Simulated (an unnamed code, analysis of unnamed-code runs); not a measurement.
**monolayer IrCl3 with Ir_Cl (site 1)**

Question: what does Ir_Cl (site 1) cost in monolayer IrCl3, which spin state does it take, and where do its states lie against the vacuum level? Model: a cell of 32 host atoms with 1 Cl taken out and 1 Ir put in, with vacuum above and below.

Method: plane-wave PAW DFT, PBE; supercells relaxed in a periodic cell with vacuum, the primitive cell and the final single points with the Coulomb interaction cut along the normal, in the unnamed code.

### 1. The structure

The cell holds 32 atoms: 9 Ir and 23 Cl. Its edges and angles: a = 12.273 Å, b = 12.272 Å, c = 32.000 Å, α = 90.0°, β = 90.0°, γ = 120.0°. It derives from IrCl3 (IrCl3 monolayer (from C2/m)), repeated 2×2×1. Vacuum lies along c. Nearest the centre at fractional (0.500, 0.500, 0.459): Ir27 at 0.02 Å, Ir26 at 2.38 Å, Ir1 at 2.38 Å, Cl24 at 3.16 Å, Cl30 at 3.38 Å, Cl7 at 3.38 Å, Cl29 at 3.44 Å, Cl4 at 3.44 Å.

As a file:

```xyz
32
Lattice="12.2732 -0.0010 0.0000 -6.1347 10.6288 0.0000 0.0000 0.0000 32.0000" Properties=species:S:1:pos:R:3
Ir    3.9783    3.5416   16.0000
Ir    0.9098    1.7705   16.0000
Cl    0.0149   -0.0007   14.7068
Cl    2.8911    1.8815   14.7067
Cl   -0.1769    3.4310   14.7068
Cl   -1.0715    1.8817   17.2932
Cl    1.9971    3.4306   17.2933
Cl   -1.2634    5.3134   17.2932
Ir    0.9110    8.8560   16.0000
Ir   -2.1575    7.0849   16.0000
Cl   -3.0524    5.3137   14.7068
Cl   -0.1762    7.1960   14.7067
Cl   -3.2442    8.7454   14.7068
Cl   -4.1389    7.1961   17.2932
Cl   -1.0703    8.7450   17.2933
Cl   -4.3307   10.6278   17.2932
Ir   10.1149    3.5411   16.0000
Ir    7.0464    1.7700   16.0000
Cl    6.1515   -0.0012   14.7068
Cl    9.0277    1.8810   14.7067
Cl    5.9597    3.4305   14.7068
Cl    5.0651    1.8812   17.2932
Cl    8.1336    3.4301   17.2933
Cl    4.8732    5.3128   17.2932
Ir    7.0476    8.8555   16.0000
Ir    3.9791    7.0844   16.0000
Ir    3.0842    5.3132   14.7068
Cl    5.9604    7.1954   14.7067
Cl    2.8923    8.7449   14.7068
Cl    1.9977    7.1956   17.2932
Cl    5.0663    8.7445   17.2933
Cl    1.8059   10.6272   17.2932
```

The cell's shortest repeat is 12.3 Å.

### 2. The perfect sheet

One layer is cut from the bulk crystal and relaxed, atoms and in-plane cell, with the Coulomb interaction cut along the normal so that the layer doesn't feel its images.

Contents of cell/input.yaml:

```yaml
crystal:
  lattice:
    - [6.082058, 0.0, 0.0]
    - [-3.039655, 5.266423, 0.0]
    - [0.0, 0.0, 26.599004]
  atoms:
    - { symbol: Ir, position: [0.9813894, 0.6664787, 0.5] }
    - { symbol: Ir, position: [0.3148691, 0.3332185, 0.5] }
    - { symbol: Cl, position: [0.0, 0.0, 0.4512725] }
    - { symbol: Cl, position: [0.6481292, 0.3519229, 0.4511447] }
    - { symbol: Cl, position: [0.2962584, 0.6481292, 0.4512725] }
    - { symbol: Cl, position: [0.0, 0.351568, 0.5487275] }
    - { symbol: Cl, position: [0.6481292, 0.6477743, 0.5488553] }
    - { symbol: Cl, position: [0.2962584, 0.9996972, 0.5487275] }
  periodic: [true, true, false]
basis:
  ecutwfc: 420
  xc_grid: 2
hamiltonian:
  xc: pbe
kpoints:
  mp_grid: { grid: [6, 6, 1] }
scf:
  occupations: { method: fermi_dirac, width: 0.02 }
  max_iter: 60
relax:
  f_tol: 0.005
  max_steps: 60
  cell: {}
output:
  forces: true
checkpoint:
  write: "../cell.run"
  compress: false
  write_wavefunctions: false
  write_every: 100000
```

Launch:

```bash
dft run input.yaml --threads 4 --pin off --max-ram 9420MiB --backend cpu --events-out ev --progress --plain --runs-dir out
```

Numbers of over 12 decimals in the logs are rounded to 6 here.

What it wrote:

```text
[... repeated set-up lines and file paths are left out, and long positions are rounded to six places ...]
Warning: crystal.periodic: the lattice vector that does not repeat stood 0.000° off the slab's normal, 26.599 Å along it as the deck builds it. [...]
crystal.periodic: the lattice vector that does not repeat stood 0.000° off the slab's normal, 26.599 Å along it as the deck builds it. [...]
Engine: dft, aarch64-unknown-linux-gnu
Pseudopotentials: kind: paw
Pseudopotential: Ir, paw, valence charge 17, recommended cutoff 420 eV (normal), Ir.paw
Pseudopotential: Cl, paw, valence charge 7, recommended cutoff 420 eV (normal), Cl.paw
Functional definition: PBE
  parameter kappa = 0.804
  parameter beta = 0.066725
  exchange = pbe_x(kappa = kappa, mu = beta*pi^2/3)
  correlation = pbe_c(beta = beta)
Crystal: 8 atoms, lattice volume = 928.826 Å³
Basis set: ecut = 420 eV, 18175 PW (Γ), exchange–correlation on 90×90×400 points (8 copies of the dense FFT grid, shifted against one another)
Bands: 46, of which v1, the nominal top of the filled ones, is band 38 counted from 1 (37 counted from 0)
Symmetry: 4 space group operations
Space group: C2/m (ITA 12), of the structure as read, at distance tolerance 9.8e-5 Å
k-points: 13 of 36
Non-local potential: Ir, projectors of the file, l = 0: 3, l = 1: 2, l = 2: 2, l = 3: 1
Non-local potential: Cl, projectors of the file, l = 0: 2, l = 1: 2, l = 2: 2
PAW form: soft (Blöchl's): semilocal exchange-correlation on the pseudo side does not see the compensation charge
PAW one-centre angular grid: Ir, 590 points (default); XC on 64 Gauss nodes
PAW one-centre angular grid: Cl, 110 points (default); XC on 64 Gauss nodes
Initial density: superposition of atomic densities (neutral atoms: chi_scale 0, normalization atom), corrected by the library's trained network
Initial wavefunctions: pseudopotential atomic-orbital guess
Functional: x = pbe(κ = 0.804, μ = 0.219515), c = pbe(β = 0.066725)
SCF iter   1: F=—  HF=-30351.590836 eV  |F-HF|=—  |Δ(HF+E_count)|=         —  Δρ=7.33e-4  dr2=5.24e-3  ethr=1.77e-3  ⟨swp⟩=17.5  Hψ=4003  notcnv=0
preconditioner: auto → Resta (q_TF=auto, 1.798 Å⁻¹)  ε∞=1.9  [insulator: Δε(μ)=2.058 eV  Ē_g=9.848 eV  σ=0.020 eV  W_gap=1.00  n_scr=94 (ndim 8)  ℏωp=9.4 eV  f_vac=0.785  D(μ)=0.00/eV (n_scr^D=0)  ε∞_Penn≈1.9  vacuum switching on, ρ_ref=7.0e-3 e/Å³]
SCF iter   2: F=—  HF=-30351.594755 eV  |F-HF|=—  |Δ(HF+E_count)|=   3.92e-3  Δρ=4.24e-4  dr2=1.41e-3  ethr=6.90e-6  ⟨swp⟩=3.4  Hψ=1530  notcnv=0  defer=52
SCF iter   3: F=—  HF=-30351.596554 eV  |F-HF|=—  |Δ(HF+E_count)|=   1.80e-3  Δρ=2.25e-4  dr2=6.31e-4  ethr=1.86e-6  ⟨swp⟩=3.0  Hψ=1352  notcnv=0  defer=52
[...]
relax step   5: F+E_penalty+E_count = -30351.60861089 eV  Δ(F+E_penalty+E_count) = -3.339e-4 eV  max|allowed force component| = 4.878e-3 eV/Å  Δτ_max = 0.0000 Å  P = +0.002 N/m  Ω = 945.646 Å³  fix = [c, alpha, beta]  reactions: c +0.000 N/m; alpha +0.000, beta -0.000 N/m/rad  stress off target by 3.61e-3 N/m on what of the cell is left free  SCF on the basis re-selected at this cell (its energy is not comparable with the rows above)  (6 SCF iters)
basis re-selected at this cell: Δ(F+E_penalty+E_count) = -3.339e-4 eV, ΔP = -0.001 N/m vs the last step (what re-selecting the basis moved, of the pressure what is left beyond the Pulay correction that the steps carried, after the strain that the cell walked [...]
SCF converged after 6 iterations
Free energy (F): -30351.608611 eV
Harris-Foulkes:  -30351.608611 eV  (|F-HF|=1.36e-8)
Internal energy: -30351.608611 eV  (E = F + TS)
E sigma→0 (E₀):  -30351.608611 eV
Fermi energy:    -5.162758 eV
--- Per-component energies (eV) ---
  E_band       = -1752.461951
  E_kinetic    = 2211.315898
  E_local      = -102382.209425  (includes V_loc(G=0)·N_el)
  E_nonlocal   = 318.027685
  E_hartree    = 49935.909135
  E_xc         = -1173.793729
  E_vxc        = -1325.822901  (∫ρ·V_xc dr)
  E_paw        = -22402.939364  (= ΣΔE_a)
  E_vpaw       = -445.592755  (= ΣTr[D̂ρ^β])
  E_aug_tail   = 0.000680  (compensation charges beyond the density's cutoff)
  E_ewald      = 43142.080509
  E_smearing   = -0.000000  (= −TS)
  E_closure    = 0.000000  (closes the sum)
  Σ components = -30351.608611   (vs F -30351.608611, Δ=0.00e0)
--- Forces (eV/Å), atoms counted from 1 ---
  atom   1  Ir     0.00036615     0.00021133    -0.00000000
  atom   2  Ir    -0.00036615    -0.00021133     0.00000000
  atom   3  Cl     0.00062098     0.00004554     0.00448156
  atom   4  Cl    -0.00015120     0.00026196     0.00487833
  atom   5  Cl    -0.00035006    -0.00051492     0.00448156
  atom   6  Cl     0.00035006     0.00051492    -0.00448156
  atom   7  Cl     0.00015120    -0.00026196    -0.00487833
  atom   8  Cl    -0.00062098    -0.00004554    -0.00448156
  max |Σ_I F_I| component: 0.00e0 eV/Å
--- 2D stress c σ (N/m, compression-positive) ---
        0.001455      -0.001245      -0.000000
       -0.001245       0.002894       0.000000
       -0.000000       0.000000       0.000000
  P = ½ c Tr σ = 0.0022 N/m
--- Relaxed structure (4 steps of the walk, 4 accepted, 1 SCFs on fresh bases) ---
  F+E_penalty+E_count = -30351.60861089 eV   max|allowed force component| = 4.878e-3 eV/Å   (the final SCF, on the basis selected at the relaxed cell)
  cell:  # Å, volume = 945.6464 Å³
    - [6.136584, -0.000514041, 0]
    - [-3.067351, 5.314408, 0]
    - [0, 0, 28.998009]
  atoms:
    - { symbol: Ir, position: [0.981451, 0.666510, 0.458635] }
    - { symbol: Ir, position: [0.314807, 0.333188, 0.458635] }
    - { symbol: Cl, position: [0.002369, -0.000133, 0.414039] }
    - { symbol: Cl, position: [0.6481292125, 0.354109, 0.414034] }
    - { symbol: Cl, position: [0.293889, 0.645628, 0.414039] }
    - { symbol: Cl, position: [0.002369, 0.354070, 0.503231] }
    - { symbol: Cl, position: [0.6481292125, 0.645589, 0.503236] }
    - { symbol: Cl, position: [0.293889, 0.999830, 0.503231] }
```

It took 45 s on 4 threads of Arm Neoverse V1, shared host; peak memory 1.6 GiB.

The in-plane vectors went from 6.082 and 6.081 Å, as in the bulk, to 6.137 and 6.136 Å; the layer is 2.59 Å thick between its outer atoms.

### 3. Does the sheet stay flat and symmetric?

The defect-free supercell is relaxed from atoms displaced by 0.08 Å at random. A buckling or a charge-density wave of the sheet itself would otherwise be counted to the defect.

Contents of pristine.relax/input.yaml:

```yaml
crystal:
  lattice:
    - [12.273167891, -0.0010280813, 0.0]
    - [-6.1347015199, 10.6288162684, 0.0]
    - [0.0, 0.0, 15.0]
  atoms:
    - { symbol: Ir, position: [0.4907255916, 0.3332547927, 0.5] }
    - { symbol: Ir, position: [0.1574036209, 0.1665938073, 0.5] }
    - { symbol: Cl, position: [0.0011845027, -6.63085e-05, 0.4137860342] }
    - { symbol: Cl, position: [0.3240646062, 0.1770543109, 0.4137768873] }
[... 22 atom lines left out ...]
    - { symbol: Cl, position: [0.5011845027, 0.4999336915, 0.4137860342] }
    - { symbol: Cl, position: [0.8240646062, 0.6770543109, 0.4137768873] }
    - { symbol: Cl, position: [0.6469447098, 0.8228137951, 0.4137860342] }
    - { symbol: Cl, position: [0.5011845027, 0.6770348049, 0.5862139658] }
    - { symbol: Cl, position: [0.8240646062, 0.8227942891, 0.5862231127] }
    - { symbol: Cl, position: [0.6469447098, 0.9999149085, 0.5862139658] }
basis:
  ecutwfc: 420
  xc_grid: 2
hamiltonian:
  xc: pbe
kpoints:
  mp_grid: { grid: [1, 1, 1] }
scf:
  occupations: { method: fermi_dirac, width: 0.01 }
  max_iter: 60
output:
  forces: true
relax:
  f_tol: 0.015
  max_steps: 100
  random_displacement: { amplitude: 0.08, seed: 3188 }
```

What it wrote:

```text
[...]
Crystal: 32 atoms, lattice volume = 1956.644 Å³
Basis set: ecut = 420 eV, 38349 PW (Γ), exchange–correlation on 180×180×216 points (8 copies of the dense FFT grid, shifted against one another)
Bands: 184, of which v1, the nominal top of the filled ones, is band 152 counted from 1 (151 counted from 0)
Symmetry: 1 space group operations
k-points: 1
[...]
SCF iter   1: F=—  HF=-121405.269744 eV  |F-HF|=—  |Δ(HF+E_count)|=         —  Δρ=1.35e-3  dr2=3.77e-2  ethr=1.77e-3  ⟨swp⟩=7.0  Hψ=768  notcnv=0  defer=1
[...]
SCF iter   8: F=-121405.314661 eV  HF=-121405.314661 eV  |F-HF|=5.74e-7  |Δ(HF+E_count)|=   2.55e-6  Δρ=5.81e-6  dr2=9.92e-7  ethr=1.85e-9  ⟨swp⟩=4.0  Hψ=576  notcnv=0
SCF 1 converged in 8 iterations: F = -121405.314661 eV  dr2 = 9.92e-7
[...]
- { symbol: Cl, position: [0.000659, -0.000612, 0.414225] }
    - { symbol: Cl, position: [0.323544, 0.176467, 0.414133] }
    - { symbol: Cl, position: [0.146449, 0.322372, 0.414206] }
    - { symbol: Cl, position: [0.000565, 0.176331, 0.586498] }
    - { symbol: Cl, position: [0.323657, 0.322532, 0.586391] }
    - { symbol: Cl, position: [0.146387, 0.499224, 0.586617] }
    - { symbol: Ir, position: [0.490243, 0.832558, 0.500421] }
    - { symbol: Ir, position: [0.156924, 0.665983, 0.500492] }
    - { symbol: Cl, position: [0.000487, 0.499398, 0.414353] }
    - { symbol: Cl, position: [0.323527, 0.676156, 0.414364] }
[...]
- { symbol: Ir, position: [0.990122, 0.332636, 0.500402] }
    - { symbol: Ir, position: [0.656793, 0.165888, 0.500351] }
[...]
- { symbol: Ir, position: [0.990377, 0.832781, 0.500407] }
    - { symbol: Ir, position: [0.657048, 0.666023, 0.500332] }
[...]
- { symbol: Cl, position: [0.646605, 0.822334, 0.414240] }
    - { symbol: Cl, position: [0.500703, 0.676264, 0.586515] }
    - { symbol: Cl, position: [0.823651, 0.822378, 0.586501] }
    - { symbol: Cl, position: [0.646508, 0.999284, 0.586541] }
[key lines of the parts left out:]
SCF converged after 6 iterations
Free energy (F): -121406.433467 eV
Fermi energy:    -0.665439 eV
```

Wall time 32 s (4 threads); peak memory 1.6 GiB.

At the zone centre alone the symmetric supercell lies within 1 meV an atom of the primitive cell's dense mesh.

It returns to the energy of the symmetric cell, so the symmetric sheet is kept as the host.

### 4. Band edges against the vacuum level

With the interaction cut along the normal, the potential far from the sheet is the zero of energy, so band edges and defect states of different cells share one scale, as long as a cell has no dipole along the normal.

Contents of host/input.yaml:

```yaml
crystal:
  lattice:
    - [6.1365839455, -0.0005140407, 0.0]
    - [-3.06735076, 5.3144081342, 0.0]
    - [0.0, 0.0, 32.0]
  atoms:
    - { symbol: Ir, position: [0.9814511831, 0.6665095853, 0.5] }
    - { symbol: Ir, position: [0.3148072419, 0.3331876147, 0.5] }
    - { symbol: Cl, position: [0.0023690054, -0.0001326169, 0.4595872035] }
    - { symbol: Cl, position: [0.6481292125, 0.3541086218, 0.4595829159] }
    - { symbol: Cl, position: [0.2938894196, 0.6456275902, 0.4595872035] }
    - { symbol: Cl, position: [0.0023690054, 0.3540696098, 0.5404127965] }
    - { symbol: Cl, position: [0.6481292125, 0.6455885782, 0.5404170841] }
    - { symbol: Cl, position: [0.2938894196, 0.9998298169, 0.5404127965] }
  periodic: [true, true, false]
basis:
  ecutwfc: 420
  xc_grid: 2
hamiltonian:
  xc: pbe
kpoints:
  mp_grid: { grid: [2, 2, 1] }
  band_path: { path: [VBM, CBM], npoints: 1 }
scf:
  occupations: { method: fixed }
  max_iter: 60
output:
  forces: true
  eigenvalues: true
  write_potential: true
  volumetric_format: npy
```

What it wrote:

```text
[...]
Crystal: 8 atoms, lattice volume = 1043.544 Å³
Basis set: ecut = 420 eV, 20357 PW (Γ), exchange–correlation on 90×90×432 points (8 copies of the dense FFT grid, shifted against one another)
Bands: 46, of which v1, the nominal top of the filled ones, is band 38 counted from 1 (37 counted from 0)
Symmetry: 4 space group operations
[...]
k-points: 3 of 4
[...]
SCF iter   1: F=—  HF=-30351.600601 eV  |F-HF|=—  |Δ(HF+E_count)|=         —  Δρ=7.02e-4  dr2=4.86e-3  ethr=1.77e-3  ⟨swp⟩=7.3  Hψ=687  notcnv=0  defer=14
[...]
SCF iter   8: F=-30351.608284 eV  HF=-30351.608284 eV  |F-HF|=1.55e-8  |Δ(HF+E_count)|=   2.24e-7  Δρ=3.69e-7  dr2=1.04e-9  ethr=2.91e-11  ⟨swp⟩=14.0  Hψ=1098  notcnv=0
SCF 1 converged in 8 iterations: F = -30351.608284 eV  dr2 = 1.04e-9
[...]
NSCF: frozen V_eff on 13 k-points
[...]
SCF converged after 8 iterations
an eigenvalue changed by more than its tolerance at an iteration that met the thresholds in force, so the SCF went on 1 time: the last check found none over its tolerance
Free energy (F): -30351.608284 eV
[...]
Internal energy: -30351.608284 eV  (E = F + TS)
E sigma→0 (E₀):  -30351.608284 eV
Fermi energy:    -6.142233 eV
[...]
--- Forces (eV/Å), atoms counted from 1 ---
  atom   1  Ir     0.00037691     0.00021754    -0.00000000
  atom   2  Ir    -0.00037691    -0.00021754     0.00000000
  atom   3  Cl    -0.00463942     0.00005086     0.00452452
  atom   4  Cl     0.00247460    -0.00428743     0.00492634
  atom   5  Cl     0.00227672     0.00404270     0.00452452
  atom   6  Cl    -0.00227672    -0.00404270    -0.00452452
  atom   7  Cl    -0.00247460     0.00428743    -0.00492634
  atom   8  Cl     0.00463942    -0.00005086    -0.00452452
  max |Σ_I F_I| component: 8.67e-19 eV/Å
--- Band table (eV) ---
[...]
[... further k-points left out ...]
  ° read free of the cell's end (the report's vacuum.weakly_bound_levels)
```

It took 20 s on 4 threads; peak memory 1.4 GiB; 77 s of CPU time.

The band edges were searched for over the zone, on the density of this mesh. The valence top lies 6.14 eV and the conduction bottom 4.17 eV below the vacuum level: a gap of 1.98 eV.

[end of part 1 of 2]

[Logs are printed without paths, hosts, clocks, repeated set-up lines and the standing remarks that a program may print on its own settings, such as how far it seeks lower states.]

[Hosts, paths, dates, database ids (printed as entryN), source tags and the programs' standing remarks are cut or masked in the printed files.]

[Maps of the electrostatic potential energy from the unnamed code leave out the sawtooth potential of an applied field or a dipole correction, so their vacuum need not be flat.]
